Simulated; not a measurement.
# Mg_i (6-fold void) in MgH2 (Pbcn), charge 0, part 2 of 2

Wanted: the geometry of Mg_i (6-fold void) at charge 0 in MgH2 (Pbcn), and the states that it brings. We take a cell of 96 host atoms with 1 Mg put in.

Plane-wave PAW DFT, PBEsol; relaxation and single points of a defect supercell.

So far: The starting structure; Geometry, PBEsol.

## (3) Single point on the relaxed structure

Level of this step: plane-wave PAW DFT, PBEsol; single point of a neutral defect supercell on the structure relaxed with PBEsol.

Defect states can disperse in a cell of this size, so the energy is taken again at a 2×2×2 shifted mesh, on the relaxed structure. This run also reports how far each state near the gap is spread.

The sampling is now a 2×2×2 shifted mesh.

q0.point/input.yaml

```yaml
crystal:
  checkpoint: "../q0.relax.run"
  host: checkpoint
basis:
  ecutwfc: 420
  xc_grid: 2
hamiltonian:
  xc: pbesol
kpoints:
  mp_grid: { grid: [2, 2, 2], shift: [0.5, 0.5, 0.5] }
scf:
  occupations: { method: fermi_dirac, width: 0.01 }
  max_iter: 80
output:
  forces: true
  eigenvalues: true
  charged_corrections:
    epsilon: [4.23, 4.33, 4.34]
    static_epsilon: [11.82, 11.4, 11.83]
    defect_position: [0.255245, 0.312517, 0.117959]
  eigenstates: { localisation: true }
  populations: true
  band_densities: [{ bands: [v1, v1] }, { bands: [c1, c1] }]
  write_density: true
  write_potential: true
  volumetric_format: npy
  elf: true
checkpoint:
  read: "../q0.relax.run"
  write: "../q0.point.run"
  compress: false
  write_wavefunctions: false
  write_every: 100000
```

On the command line:

```sh
dft run input.yaml --threads 4 --pin off --max-ram 7536MiB --backend cpu --events-out ev --progress --plain --runs-dir out
```

Numbers of over 12 decimals in the logs are rounded to 6 here.

The program printed:

```text
[...]
crystal.checkpoint: the structure is that of <dir>, a `relax` run, at its step 30: its result, under pbesol at a charge of 0 e; 97 atoms read, 0 with a starting moment; crystal.structure_sha256 for this input is
[...]
Crystal: 97 atoms, lattice volume = 945.341 Å³
Basis set: ecut = 420 eV, 18469 PW (Γ), exchange–correlation on 120×150×144 points (8 copies of the dense FFT grid, shifted against one another)
Bands: 294, of which v1, the nominal top of the filled ones, is band 197 counted from 1 (196 counted from 0)
Symmetry: 1 space group operations
[...]
k-points: 4 of 8 (time reversal used)
[...]
iter 1 solved again at ethr=1.35e-7 eV; its pass at ethr=3.10e-3 eV (dr2=5.32e-4 eV) is discarded
[...]
SCF iter   5: F=-64113.937529 eV  HF=-64113.937529 eV  |F-HF|=3.13e-10  |Δ(HF+E_count)|=   1.39e-8  Δρ=6.00e-7  dr2=3.77e-9  ethr=2.23e-11  ⟨swp⟩=5.0  Hψ=5923  notcnv=0
SCF 1 converged in 5 iterations: F = -64113.937529 eV  dr2 = 3.77e-9
[...]
SCF converged after 5 iterations
Free energy (F): -64113.937529 eV
[...]
Internal energy: -64113.937529 eV  (E = F + TS)
E sigma→0 (E₀):  -64113.937529 eV
Fermi energy:    5.352522 eV
[...]
--- Forces (eV/Å), atoms counted from 1 ---
  atom   1  Mg     0.01210263    -0.00616715    -0.00073892
  atom   2  Mg     0.00373593    -0.00486395    -0.00634369
  atom   3  Mg    -0.00277264    -0.00258260     0.00074546
  [... 1 atom left out ...]
  atom   5  H      0.00253316    -0.00510680     0.00381083
  atom   6  H      0.00033330    -0.00327987    -0.00336597
  [... 1 atom left out ...]
  atom   8  H     -0.01127764     0.00940808     0.00953576
  [... 1 atom left out ...]
  atom  10  H      0.00403977    -0.00030058    -0.00059036
  atom  11  H      0.00119650    -0.00075970     0.00390371
  [... 1 atom left out ...]
  atom  13  Mg     0.00385116     0.01121623     0.00176295
  [... 5 atoms left out ...]
  atom  19  H     -0.00498611    -0.00487620    -0.00118806
  [... 30 atoms left out ...]
  atom  50  Mg     0.00313542     0.01150379    -0.00644240
  [... 46 atoms left out ...]
  atom  97  Mg    -0.00630257     0.00108167     0.00255877
  max |Σ_I F_I| component: 2.47e-5 eV/Å
--- Band table (eV) ---
[...]
[... further k-points left out ...]
--- Löwdin populations: 97 sites ---
  site symbol       q [e]
     0     Mg      8.5879
     1     Mg      9.0752
     2     Mg      8.5880
  [... 1 atom left out ...]
     4      H      1.6456
     5      H      1.6558
  [... 1 atom left out ...]
     7      H      1.6507
  [... 1 atom left out ...]
     9      H      1.6575
    10      H      1.6597
  [... 1 atom left out ...]
    12     Mg      8.5869
  [... 5 atoms left out ...]
    18      H      1.6549
  [... 30 atoms left out ...]
    49     Mg      8.6131
  [... 46 atoms left out ...]
    96     Mg      8.6469
  spilling = 0.008559 (of n_electrons = 394.000000)
--- Band densities, each state counted as filled ---
  window                                       electrons  max residual (eV)  cut levels
  bands: [v1, v1]                               2.000000            6.7e-10           0
  bands: [c1, c1]                               2.000000             2.4e-5           0
```

The job ended after 94 s (4 threads of Arm Neoverse V1, shared host; peak memory 4.7 GiB).

The column dr2 measures how far the density is from self-consistency, as an energy; F and HF (Harris–Foulkes) agree once it is small.

Under PBEsol at a 2×2×2 shifted mesh the largest force component on this structure is 0.02 eV/Å.

States next to the filling edge at the first k-point, on the run's own zero (eigenstates.tsv). The participation number counts the atoms that a state is spread over, of 97; bands count from 0.

| spin | band | energy (eV) | occupation | participation | largest share on | share |
| --- | --- | --- | --- | --- | --- | --- |
| both | 191 | 2.124 | 2.00 | 47.3 | H30 | 0.05 |
| both | 192 | 2.175 | 2.00 | 39.0 | H96 | 0.06 |
| both | 193 | 2.254 | 2.00 | 49.2 | H70 | 0.04 |
| both | 194 | 2.297 | 2.00 | 44.4 | H18 | 0.06 |
| both | 195 | 3.100 | 2.00 | 11.0 | H53 | 0.21 |
| both | 196 | 4.564 | 2.00 | 11.7 | Mg2 | 0.22 |
| both | 197 | 6.133 | 0.00 | 82.4 | Mg50 | 0.03 |
| both | 198 | 6.386 | 0.00 | 89.0 | Mg2 | 0.02 |
| both | 199 | 6.592 | 0.00 | 85.8 | Mg49 | 0.02 |
| both | 200 | 6.723 | 0.00 | 79.4 | Mg50 | 0.03 |
| both | 201 | 6.779 | 0.00 | 86.3 | H9 | 0.02 |

Under PBEsol at the first k-point of a 2×2×2 shifted mesh, the highest filled state is spread over 12 of 97 atoms, and the lowest empty one, 1.57 eV above it, is spread over 82 of 97 atoms.

Valence electrons by atom (Löwdin), nearest atoms first, with the excess over far atoms of the same element, which can also hold differences between inequivalent host sites (the log counts sites from 0):

| atom | distance from the centre (Å) | electrons | excess |
| --- | --- | --- | --- |
| Mg97 | 0.14 | 8.647 | 0.055 |
| H8 | 1.81 | 1.651 | -0.019 |
| H19 | 1.82 | 1.655 | -0.015 |
| H5 | 1.89 | 1.646 | -0.024 |
| H10 | 1.91 | 1.657 | -0.012 |
| H11 | 1.95 | 1.660 | -0.010 |
| H6 | 2.03 | 1.656 | -0.014 |
| Mg13 | 2.76 | 8.587 | -0.005 |

Smooth density of the highest filled band in the ac plane at fractional y = 0.313, through the centre, with atoms of H and Mg within 0.45 Å of it.

Ten even steps from '_' (-0.01 × 1e-2 Å⁻³) to '@' (4.39 × 1e-2 Å⁻³), each cell a mean:
```
______________________________..::==++==..________
________________________________..::::::..________
____________________________________....__________
__________________________________________________
____________________________....__________________
____________________________....__________________
__________________________________________________
__________________________________________________
__________________________________________________
__________________________________________________
____________________________________________....__
__________________________________________..--::..
__________________________________________::++--..
____________________________________________....__
__________________________________________________
______......______________..::::..______........__
____..--::..____________....--==..____::--==--::..
..____::::..______________..::::____..--++****==--
..__________________________________::--++****==--
..__________________________________..::====--::..
..______________________________________..........
..______________________________________________..
________________________________::==##++..________
______________________________..::++@@%%::________
```
Columns run along a (9.0 Å), rows up along c (9.8 Å). Atoms in or near the plane, at fractional coordinates: H at (0.12, 0.29), H at (0.39, 0.47), Mg at (0.00, 0.63), H at (0.14, 0.77), H at (0.38, 0.97), Mg at (0.57, 0.12), H at (0.75, 0.03), H at (0.62, 0.30), H at (0.89, 0.46), Mg at (0.51, 0.63), H at (0.61, 0.80), H at (0.95, 0.93), Mg at (0.25, 0.13).

Smooth density of the lowest empty band in the ac plane at fractional y = 0.313, through the centre, with atoms of H and Mg within 0.45 Å of it.

Ten steps, logarithmic in the rise over the least value, from '_' (0.03 × 1e-2 Å⁻³) to '@' (1.52 × 1e-2 Å⁻³), each cell a mean:
```
**##%%%%@@@@@@%%**==****##%%%%%%%%%%####++==----++
++##%%@@@@@@@@@@%%**++++**####%%%%%%%%##**++==::--
==**##%%@@@@@@@@@@%%##********############**++++--
----++##%%%%@@@@@@%%####**++==++**************++++
++==--==++**####%%%%####**============++++++****++
**######++--==++******************++==----==++++**
##%%%%%%##==..__::==++++****######**==--____--++**
++##%%%%##++==----==++==++++######**++==::..----==
**++####****++++******++******##****++==========++
==--==++++++++**####%%**++==--==++======++++++++==
::::::....::==++##%%%%##**==::__..::--====++++++==
--========--==++**##%%##**++==----------========--
==++********++++++**##**++++++++++++==========----
++**####%%%%##**++++====++****##****++++==========
****##%%%%%%%%%%####******########**++++++++++++++
****####%%%%%%%%%%%%####****####**++==++++********
**++****####%%%%%%####****++++**==--====++++++****
******++==++######**++====----==++++++++======++**
##%%%%##**==++++==------====++**######**++--::++##
%%@@@@%%##====----++******++++**%%%%####++--..==##
%%@@@@%%##++**++**%%%%%%##******##%%####**====++**
%%%%%%##++::::==##@@@@@@%%##**++******++====++++##
######**++++++++##%%@@@@@@%%****++++==::::==++**##
##############**++##%%%%%%%%%%####****++--==++++**
```
Columns run along a (9.0 Å), rows up along c (9.8 Å). Atoms in or near the plane, at fractional coordinates: H at (0.12, 0.29), H at (0.39, 0.47), Mg at (0.00, 0.63), H at (0.14, 0.77), H at (0.38, 0.97), Mg at (0.57, 0.12), H at (0.75, 0.03), H at (0.62, 0.30), H at (0.89, 0.46), Mg at (0.51, 0.63), H at (0.61, 0.80), H at (0.95, 0.93), Mg at (0.25, 0.13).

Valence density in the ac plane at fractional y = 0.313, through the centre, with atoms of H and Mg within 0.45 Å of it. It is the smooth field of the valence electrons, not physical close to the nuclei.

Values in e/Å³, 13 rows by 16 columns, each cell a mean:
```
 0  0  0  0  0  1  1  0  0  0  0  0  0  0  0  1
 0  0  0  0  0  0  0  0  0  0  0  0  0  0  0  0
 0  0  1  0  0  0  0  0  0  1  1  0  0  0  0  0
 0  0  0  0  0  0  0  0  0  0  0  0  0  0  0  0
10  1  0  0  0  0  0  4 10  1  0  0  0  0  0  4
 3  0  0  0  0  0  0  1  2  0  0  0  0  0  0  1
 0  0  0  0  0  0  1  0  0  0  0  0  0  0  1  0
 0  0  0  0  0  0  1  0  0  0  0  0  0  0  1  0
 0  0  0  0  0  0  0  0  0  0  1  0  0  0  0  0
 0  1  1  0  0  0  0  0  0  1  1  0  0  0  0  0
 0  0  0  3  5  0  0  0  1  1  0  0  0  0  1  1
 0  0  0  7 12  1  0  0  3  7  1  0  0  0  1  1
 0  0  0  0  0  0  0  0  0  0  0  1  1  0  0  0
```
Columns run along a (9.0 Å), rows up along c (9.8 Å). Atoms in or near the plane, at fractional coordinates: H at (0.12, 0.29), H at (0.39, 0.47), Mg at (0.00, 0.63), H at (0.14, 0.77), H at (0.38, 0.97), Mg at (0.57, 0.12), H at (0.75, 0.03), H at (0.62, 0.30), H at (0.89, 0.46), Mg at (0.51, 0.63), H at (0.61, 0.80), H at (0.95, 0.93), Mg at (0.25, 0.13).

From the caveats of place-levels on the PBEsol run of this state at a 2×2×2 shifted mesh, each cut to its opening words:

- charge 0: its alignment with the host at atomic sites is doubtful: a part of the defect, H at [0.8650, 0.4470, 0.2106], stands 3.89 Å off the defect's place or the [...]

## (4) Summary of results

| Property | Result |
| --- | --- |
| charge | 0 |
| total moment | none, the run has no spin polarisation |
| energy gained in the first finished relaxation of this state as set up | 3.94 eV, from the start as set up |
| largest displacement from the places given at the start | 2.63 Å |
| neighbours of Mg97 | H 1.87, H 1.88, H 1.89, H 1.91, H 1.91, H 1.95 Å |
| highest filled state at the first k-point | spread over 12 of 97 atoms |
| lowest empty state at the first k-point | 1.57 eV above it, spread over 82 of 97 atoms |

**Reading.** At charge 0 the cell relaxes by 3.94 eV from its start (a figure that depends in part on that start) in its first finished relaxation; after the last one (PBEsol) atoms stand up to 2.63 Å from the places given at the start; at the first k-point the highest filled state is spread over 12 of 97 atoms and the lowest empty one lies 1.57 eV above it. place-levels (PBEsol) holds charge 0 at 0 μB, and puts (+1/0) at 2.65 eV (no change of the lowest state) and (0/−1) at 3.66 eV (with band filling) above the valence top, with a gap of 3.40 eV. The energy fell by 3.940 eV from the randomly displaced start; against the sites as typed, H53 ends farthest off, by 2.63 Å, once the mean shift is taken out. Keep in mind: the images are only 9.0 Å apart; PBEsol makes the gap too small and tends to spread out bound carriers.

[Logs are printed without paths, hosts, clocks, repeated set-up lines and the standing remarks that a program may print on its own settings, such as how far it seeks lower states.]

[Hosts, paths, dates, database ids (printed as entryN), source tags and the programs' standing remarks are cut or masked in the printed files.]

[A defect's name tells the site on which it was built; relaxed atoms can leave that site.]

[For some hosts the program warned that the k-mesh of the response run may be too coarse for force constants and the static dielectric constant; such warnings are not shown here.]
